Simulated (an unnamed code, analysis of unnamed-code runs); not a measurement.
**Formation energy and levels of the complex NV in C (Fd-3m)**

Wanted: the transition levels of a complex in C (Fd-3m), from a cell of 64 host atoms with 1 site emptied and 1 N put on a site of the host.

Calculated with the unnamed code; place-levels on PBE runs: charge-transition levels and formation energies with image-charge correction and potential alignment at the atomic sites.

Experimental background.

For C, diamond (bulk crystal), “Enhanced Electron Emission Performance and Air‐Surface Stability in ScO‐Terminated Diamond for Thermionic Energy Converters” (2024, pmc:11600692) quotes earlier work: band gap (experimental band gap used as input) 5.47 eV [Literature experimental gap used as input, no source or temperature given; indirect gap …].

## Step 1: Set-up

The cell holds 63 atoms: 62 C and 1 N. Its edges and angles: a = 7.143 Å, b = 7.143 Å, c = 7.143 Å, α = 90.0°, β = 90.0°, γ = 90.0°. It derives from C (space group Fd-3m). Nearest the centre at fractional (0.500, 0.500, 0.500): C60 at 1.55 Å, N16 at 1.55 Å, C38 at 1.55 Å, C23 at 1.55 Å, C42 at 2.53 Å, C44 at 2.53 Å, C28 at 2.53 Å, C27 at 2.53 Å.

The host's dielectric constants go in as inputs: 5.85 for the electrons alone, 5.85 with the ions, from a response run on this crystal (DFPT, PBE) at that run's own cell.

The cell's shortest repeat is 7.1 Å.

## Step 2: The runs of each charge state

A transition level is the Fermi level at which two charge states cost the same, so each charge needs its own total energy, at its own relaxed structure.

Random displacements of about 0.05 Å break the site symmetry at the start, so that the relaxation can reach a distorted minimum if there is one. Forces are taken at the zone centre alone. The cell holds 1 electron more than the neutral one, with a uniform background that keeps it neutral on the whole. The moment is locked at 2 μB to get this spin state; other moments, where tried, are runs of their own.

The sampling was tested on the host first: at the k-points planned (1x1x1 Gamma-centred) its energy lies 0.091 eV an atom from the dense-mesh value, so the final energies take a denser sampling.

One of the inputs; charge, spin and start change from state to state.

qm1_M2.relax_smeared/input.yaml reads:

```yaml
crystal:
  lattice:
    - [7.14312472, 0.0, 0.0]
    - [0.0, 7.14312472, 0.0]
    - [0.0, 0.0, 7.14312472]
  atoms:
    - { symbol: C, position: [0.0, 0.0, 0.0] }
    - { symbol: C, position: [0.0, 0.25, 0.25] }
    - { symbol: C, position: [0.25, 0.0, 0.25] }
    - { symbol: C, position: [0.25, 0.25, 0.0] }
    - { symbol: C, position: [0.125, 0.125, 0.125] }
    - { symbol: C, position: [0.125, 0.375, 0.375] }
    - { symbol: C, position: [0.375, 0.125, 0.375] }
    - { symbol: C, position: [0.375, 0.375, 0.125] }
    - { symbol: C, position: [0.0, 0.0, 0.5] }
    - { symbol: C, position: [0.0, 0.25, 0.75] }
    - { symbol: C, position: [0.25, 0.0, 0.75] }
    - { symbol: C, position: [0.25, 0.25, 0.5] }
    - { symbol: C, position: [0.125, 0.125, 0.625] }
    - { symbol: C, position: [0.125, 0.375, 0.875] }
    - { symbol: C, position: [0.375, 0.125, 0.875] }
    - { symbol: "N", position: [0.375, 0.375, 0.625] }
    - { symbol: C, position: [0.0, 0.5, 0.0] }
    - { symbol: C, position: [0.0, 0.75, 0.25] }
    - { symbol: C, position: [0.25, 0.5, 0.25] }
    - { symbol: C, position: [0.25, 0.75, 0.0] }
    - { symbol: C, position: [0.125, 0.625, 0.125] }
    - { symbol: C, position: [0.125, 0.875, 0.375] }
    - { symbol: C, position: [0.375, 0.625, 0.375] }
    - { symbol: C, position: [0.375, 0.875, 0.125] }
    - { symbol: C, position: [0.0, 0.5, 0.5] }
    - { symbol: C, position: [0.0, 0.75, 0.75] }
    - { symbol: C, position: [0.25, 0.5, 0.75] }
    - { symbol: C, position: [0.25, 0.75, 0.5] }
    - { symbol: C, position: [0.125, 0.625, 0.625] }
    - { symbol: C, position: [0.125, 0.875, 0.875] }
    - { symbol: C, position: [0.375, 0.625, 0.875] }
[... 26 lines left out ...]
    - { symbol: C, position: [0.75, 0.5, 0.75] }
    - { symbol: C, position: [0.75, 0.75, 0.5] }
    - { symbol: C, position: [0.625, 0.625, 0.625] }
    - { symbol: C, position: [0.625, 0.875, 0.875] }
    - { symbol: C, position: [0.875, 0.625, 0.875] }
    - { symbol: C, position: [0.875, 0.875, 0.625] }
  host:
    repeats: [2, 2, 2]
    atoms:
      - { symbol: C, position: [0.0, 0.0, 0.0] }
      - { symbol: C, position: [0.0, 0.5, 0.5] }
      # ... 6 more atoms of the perfect host
total_charge: -1
basis:
  ecutwfc: 420
  xc_grid: 2
hamiltonian:
  xc: pbe
kpoints:
  mp_grid: { grid: [1, 1, 1] }
magnetization:
  spin_polarized: true
  initial_magnetization: 2
  spin_locking: { lock_magnetization: hard }
scf:
  occupations: { method: fermi_dirac, width: 0.01 }
  max_iter: 80
output:
  forces: true
  charged_corrections:
    epsilon: 5.85
    static_epsilon: 5.85
    defect_position: [0.5, 0.5, 0.5]
relax:
  f_tol: 0.01
  max_steps: 80
  random_displacement: { amplitude: 0.05, seed: 5526 }
checkpoint:
  write: "../qm1_M2.relax_smeared.run"
  compress: false
  write_wavefunctions: true
  write_every: 100000
```

Run with:

```
dft run input.yaml --threads 4 --pin off --max-ram 8478MiB --backend cpu --events-out ev --progress --plain --runs-dir out
```

The relaxed structure is kept and the sampling changed to a 2×2×2 shifted mesh.

The run of this state that the levels use, under PBE:

qm1_M2.point/input.yaml reads:

```yaml
crystal:
  checkpoint: "../qm1_M2.relax_smeared.run"
  host: checkpoint
total_charge: -1
basis:
  ecutwfc: 420
  xc_grid: 2
hamiltonian:
  xc: pbe
kpoints:
  mp_grid: { grid: [2, 2, 2], shift: [0.5, 0.5, 0.5] }
magnetization:
  spin_polarized: true
  initial_magnetization: 2
  spin_locking: { lock_magnetization: hard }
scf:
  occupations: { method: fermi_dirac, width: 0.01 }
  max_iter: 80
output:
  forces: true
  eigenvalues: true
  charged_corrections:
    epsilon: 5.85
    static_epsilon: 5.85
    defect_position: [0.5, 0.5, 0.5]
  eigenstates: { localisation: true }
  populations: true
  efg: {}
  band_densities: [{ bands: [v1, v1] }, { bands: [c1, c1] }]
  write_density: true
  write_potential: true
  volumetric_format: npy
checkpoint:
  read: "../qm1_M2.relax_smeared.run"
  write: "../qm1_M2.point.run"
  compress: false
  write_wavefunctions: false
  write_every: 100000
```

Relaxations under PBE at the zone centre alone; times on 4 threads of Arm Neoverse V2, shared host:

```
charge  moment (μB)  occupations    outcome  steps  largest displacement against the far atoms (Å)  time
    −1            2  fermi-dirac  converged      6                                            0.16  21 s
     0            1  fermi-dirac  converged      7                                            0.14  39 s
    +1            0  fermi-dirac  converged      6                                            0.14  16 s
```

Single points under PBE at a 2×2×2 shifted mesh; times on 4 threads of Arm Neoverse V2, shared host:

```
charge  moment (μB)  occupations    outcome  time
    −1            2  fermi-dirac  converged  25 s
     0            1  fermi-dirac  converged  56 s
    +1            0  fermi-dirac  converged  18 s
```

Distances (Å) from the ideal centre to the nearest atoms after relaxation with PBE:

```
charge  moment (μB)      1.      2.      3.      4.      5.      6.
    −1            2  C 1.67  C 1.67  C 1.67  N 1.70  C 2.50  C 2.50
     0            1  C 1.66  C 1.68  C 1.68  N 1.68  C 2.49  C 2.49
    +1            0  C 1.68  C 1.68  N 1.68  C 1.69  C 2.48  C 2.48
```

## Step 3: Levels against the band edges, PBE

A charged cell interacts with its images and the background, and its potential has another zero than the host's. place-levels removes the first by a point-charge model, screened by the static dielectric constant since the ions have relaxed around the charge, and the second by comparing potentials at atoms far from the defect.

The host is a run of the defect-free crystal in the same cutoffs, grids and k-points, so that basis and sampling errors cancel in part in the differences. The host is run in a cell of 8 atoms on a matching mesh. Its band edges are searched through the zone by a band path, so the gap is smaller than, or equal to, that on the mesh. Chemical potentials are energies per atom of C (diamond) and N (N2 molecule), run with the same functional and cutoff. Carbon is taken as diamond, which semilocal functionals can put about 0.1 eV an atom over graphite.

levels.point.yaml reads:

```yaml
host:
  run: host.point.run
states: [qm1_M2.point.run, q0_M1.point.run, qp1.point.run]
geometry_from:
  qm1_M2.point.run: qm1_M2.relax_smeared.run
  q0_M1.point.run: q0_M1.relax_smeared.run
  qp1.point.run: qp1.relax_smeared.run
chemical_potentials:
  C:
    energy: -250.807873
    dataset: <sha256 of the dataset>
  "N":
    energy: -384.012968
    dataset: "<sha256 of the dataset>"
epsilon: 5.85
static_epsilon: 5.85
vertical:
  - { from: qm1_M2.point.run, to: qm1_M2.point_neutral.run }
  - { from: qp1.point.run, to: qp1.point_neutral.run }
```

Run with:

```
dft place-levels levels.point.yaml -- --threads 4 --pin off --max-ram 8478MiB
```

Log:

```text
[... repeated set-up lines and file paths are left out, and long positions are rounded to six places ...]
(+1/0) 0.739 eV above the valence edge, 3.388 eV under the conduction edge
(0/-1) 2.021 eV above the valence edge, 2.106 eV under the conduction edge
formation energy of charge +1: +5.325 eV with the Fermi level at the valence edge
formation energy of charge 0: +6.064 eV with the Fermi level at the valence edge
formation energy of charge -1: +8.085 eV with the Fermi level at the valence edge
vertical -1 to 0: no energy, since no alignment is typed
  the change from vertical[0].from (qm1_M2.point.run) to vertical[0].to (qm1_M2.point_neutral.run): by its potential at epsilon 5.85 it stands at 0.571 0.571 0.429, with an rms radius of about 2.5 Å (1.4 1.4 1.4 Å across the planes of the cell's vectors); [...]
vertical +1 to 0: no energy, since no alignment is typed
  the change from vertical[1].from (qp1.point.run) to vertical[1].to (qp1.point_neutral.run): by its potential at epsilon 5.85 it stands at 0.558 0.569 0.430, with an rms radius of about 2.7 Å (1.6 1.5 1.5 Å across the planes of the cell's vectors); [...]
  edges by pbe, gap 4.127 eV; the host is sampled to repeats of 20.20 Å
  the defect's cells are sampled to repeats of 20.20 Å, like sampling
  charge +1: -15942.0340 eV with its correction of -0.034 eV, at epsilon 5.85, aligned at sites: -0.5227 eV, mean over 35 atomic sites at or beyond 3.57 Å from the defect at [0.5000, 0.5000, 0.5000], with +0.000000 for the charge's moments and without [...]
  charge 0: +0.000 eV for its dipole among its images, +0.002 omitted
  charge -1: -15912.7869 eV with its correction of +0.749 eV, at epsilon 5.85, aligned at sites: -0.2598 eV, mean over 35 atomic sites at or beyond 3.57 Å from the defect at [0.5000, 0.5000, 0.5000], with +0.000000 for the charge's moments and without [...]
  of states[2] (qp1.point.run): it parts from the run at its places by a charge that spreads by about 1.6 Å along one vector (1.2 Å or more is wide), by its potential at epsilon 5.85, taken for that of held ions (one typed too small widens it), where the cell [...]
  of states[0] (qm1_M2.point.run): it parts from the run at its places by a charge that spreads by about 1.4 Å along one vector (1.2 Å or more is wide), by its potential at epsilon 5.85, taken for that of held ions (one typed too small widens it), where the [...]
  of vertical[0].from (qm1_M2.point.run): it parts from the run at its places by a charge that spreads by about 1.4 Å along one vector (1.2 Å or more is wide), by its potential at epsilon 5.85, taken for that of held ions (one typed too small widens it), [...]
  vertical[0].to (qm1_M2.point_neutral.run): levels filled in part (TS 0.006 eV): its energy is of no whole electron's
  of vertical[0].to (qm1_M2.point_neutral.run): it set out from the moments of a save, which an earlier run chose (saved_moments_taken)
  of vertical[1].from (qp1.point.run): it parts from the run at its places by a charge that spreads by about 1.6 Å along one vector (1.2 Å or more is wide), by its potential at epsilon 5.85, taken for that of held ions (one typed too small widens it), where [...]
  vertical[1].to (qp1.point_neutral.run): levels filled in part (TS 0.005 eV): its energy is of no whole electron's
```

It took 0.33 s on 4 threads of Arm Neoverse V2, shared host.

Levels between the charges placed, in eV above the valence top:

```
     gap (eV)  (+1/0)  (0/−1)
PBE      4.13    0.74    2.02
```

Corrections by state:

```
charge  moment (μB)  image terms and alignment (eV)  band filling (eV)  ε used  over the lowest of its charge, as the program ranks them, band filling apart (eV)
    +1          0.0                          -0.034                  -    5.85                                                                              0.000
     0          1.0                           0.000                  -       -                                                                              0.000
    −1          2.0                           0.749                  -    5.85                                                                              0.000
```

The charged structures listed were also run neutral, and place-levels reads from each pair, by the potential or the spins, how wide the charge is by which they differ; that can be the carrier of either run.

```
charge  rms radius (Å)  spread where it is widest against the cell (Å)  wide from (Å)  reading
    +1             2.7                                            1.58           1.24     wide
    −1             2.5                                            1.42           1.24     wide
```

The neutral runs of these pairs need not share the spin of the lowest neutral state, and very wide values only mean spread over the cell.

From the program's caveats on the states, each cut to its opening words:

- charge +1: it parts from the run at its places by a charge that spreads by about 1.6 Å along one vector (1.2 Å or more is wide), by its potential at epsilon 5.85, taken [...]
- charge −1 (2 μB): it parts from the run at its places by a charge that spreads by about 1.4 Å along one vector (1.2 Å or more is wide), by its potential at epsilon 5.85, taken [...]

Chemical potentials of the elements' reference phases, run alike. Formation energies (elemental references), with the Fermi level at the valence top and at the conduction bottom (gap 4.13 eV):

```
charge  at valence top (eV)  at conduction bottom (eV)  correction included (eV)
    +1                 5.33                       9.45                     -0.03
     0                 6.06                       6.06                      0.00
    −1                 8.09                       3.96                      0.75
```

Fermi level (eV), lowest formation energy (eV) and a bar from the least value:
```
     0.00       5.33 ###################
     0.37       5.70 #########################
     0.75       6.06 ##############################
     1.12       6.06 ##############################
     1.50       6.06 ##############################
     1.87       6.06 ##############################
     2.25       5.83 ###########################
     2.63       5.46 #####################
     3.00       5.08 ################
     3.38       4.71 ###########
     3.75       4.33 #####
     4.13       3.96
```

## Step 4: The same at the relaxations' own k-points

The relaxations' own energies give the levels at their sampling, for comparison.

levels.relax_mesh.yaml reads:

```yaml
host:
  run: host.relax.run
states: [qm1_M2.relax_smeared.run, q0_M1.relax_smeared.run, qp1.relax_smeared.run]
chemical_potentials:
  C:
    energy: -250.807873
    dataset: <sha256 of the dataset>
  "N":
    energy: -384.012968
    dataset: "<sha256 of the dataset>"
```

Run with:

```
dft place-levels levels.relax_mesh.yaml -- --threads 4 --pin off --max-ram 8478MiB
```

Log:

```text
(+1/0) 1.257 eV above the valence edge, 2.851 eV under the conduction edge
(0/-1) 2.256 eV above the valence edge, 1.852 eV under the conduction edge
formation energy of charge +1: +3.695 eV with the Fermi level at the valence edge
formation energy of charge 0: +4.952 eV with the Fermi level at the valence edge
formation energy of charge -1: +7.208 eV with the Fermi level at the valence edge
  edges by pbe, gap 4.108 eV; the host is sampled to repeats of 7.14 Å
[... the lines on each state left out ...]
```

Elapsed: 0.12 s, on 4 threads.

Levels between neighbouring charges, in eV above the valence top:

```
                       gap (eV)  (+1/0)  (0/−1)
the zone centre alone      4.11    1.26    2.26
 a 2×2×2 shifted mesh      4.13    0.74    2.02
```

Going from the zone centre alone to a 2×2×2 shifted mesh moves the levels that carry no band-filling term by up to 0.52 eV and formation energies against the elements by up to 1.63 eV.

## Step 5: What came out

| Property | Result |
| --- | --- |
| gap of the host | 4.13 eV (PBE) |
| level (plus 1/0) | 0.74 eV above the valence top |
| level (0/minus 1) | 2.02 eV above the valence top |
| lowest of the charges placed, just above the valence top (0.02 eV) | +1 |
| lowest of the charges placed, just below the conduction bottom (0.02 eV) | −1 |
| lowest formation energy at mid-gap of the charges run, elemental references | 6.02 eV |

**Reading.** Of the charges placed (−1, 0 and +1), the lowest changes at 0.74 eV (+1/0) and 2.02 eV (0/−1) above the valence top, in a gap of 4.13 eV. Charges above +1 and below −1 were not placed, so these runs say nothing of levels that involve them. States placed: +1 at 0 μB; 0 at 1 μB; −1 at 2 μB. Other spin states or structures, where not listed, weren't placed. N is taken at its element; compounds, which aren't counted here, bound the chemical potentials and would shift these formation energies. Going from the zone centre alone to a 2×2×2 shifted mesh moves the levels that carry no band-filling term by up to 0.52 eV and formation energies against the elements by up to 1.63 eV. Charge +1 ran without spin polarisation alone, with filled and empty levels under 1 eV apart; a triplet, if lower, would move its levels. Keep in mind: the images are only 7.1 Å apart; PBE makes the gap too small and tends to spread out bound carriers; where a gas molecule sets a chemical potential or the host's formation energy, its binding is uncorrected; force components of up to 0.40 eV/Å remain in a run at the final settings.

Computed beside measured:

| quantity | measured | PBE |
| --- | --- | --- |
| band gap (least gap of the host) (eV) | 5.47 | 4.13 (-1.34 eV) |

Measured values from pmc:11600692 (2024).

**Verdict.** The band gap is off by -1.34 eV: a clear miss. Local and semilocal functionals usually give gaps below the measured ones. Zero-point and thermal motion shift the measured gap.

[Logs are printed without paths, hosts, clocks, repeated set-up lines and the standing remarks that a program may print on its own settings, such as how far it seeks lower states.]

[Hosts, paths, dates, database ids (printed as entryN), source tags and the programs' standing remarks are cut or masked in the printed files.]

[Where a table of states has a column of steps, it counts the stored structures, which are thinned; the runs took as many ionic steps or more.]

[A defect's name tells the site on which it was built; relaxed atoms can leave that site.]

[For some hosts the program warned that the k-mesh of the response run may be too coarse for force constants and the static dielectric constant; such warnings are not shown here.]
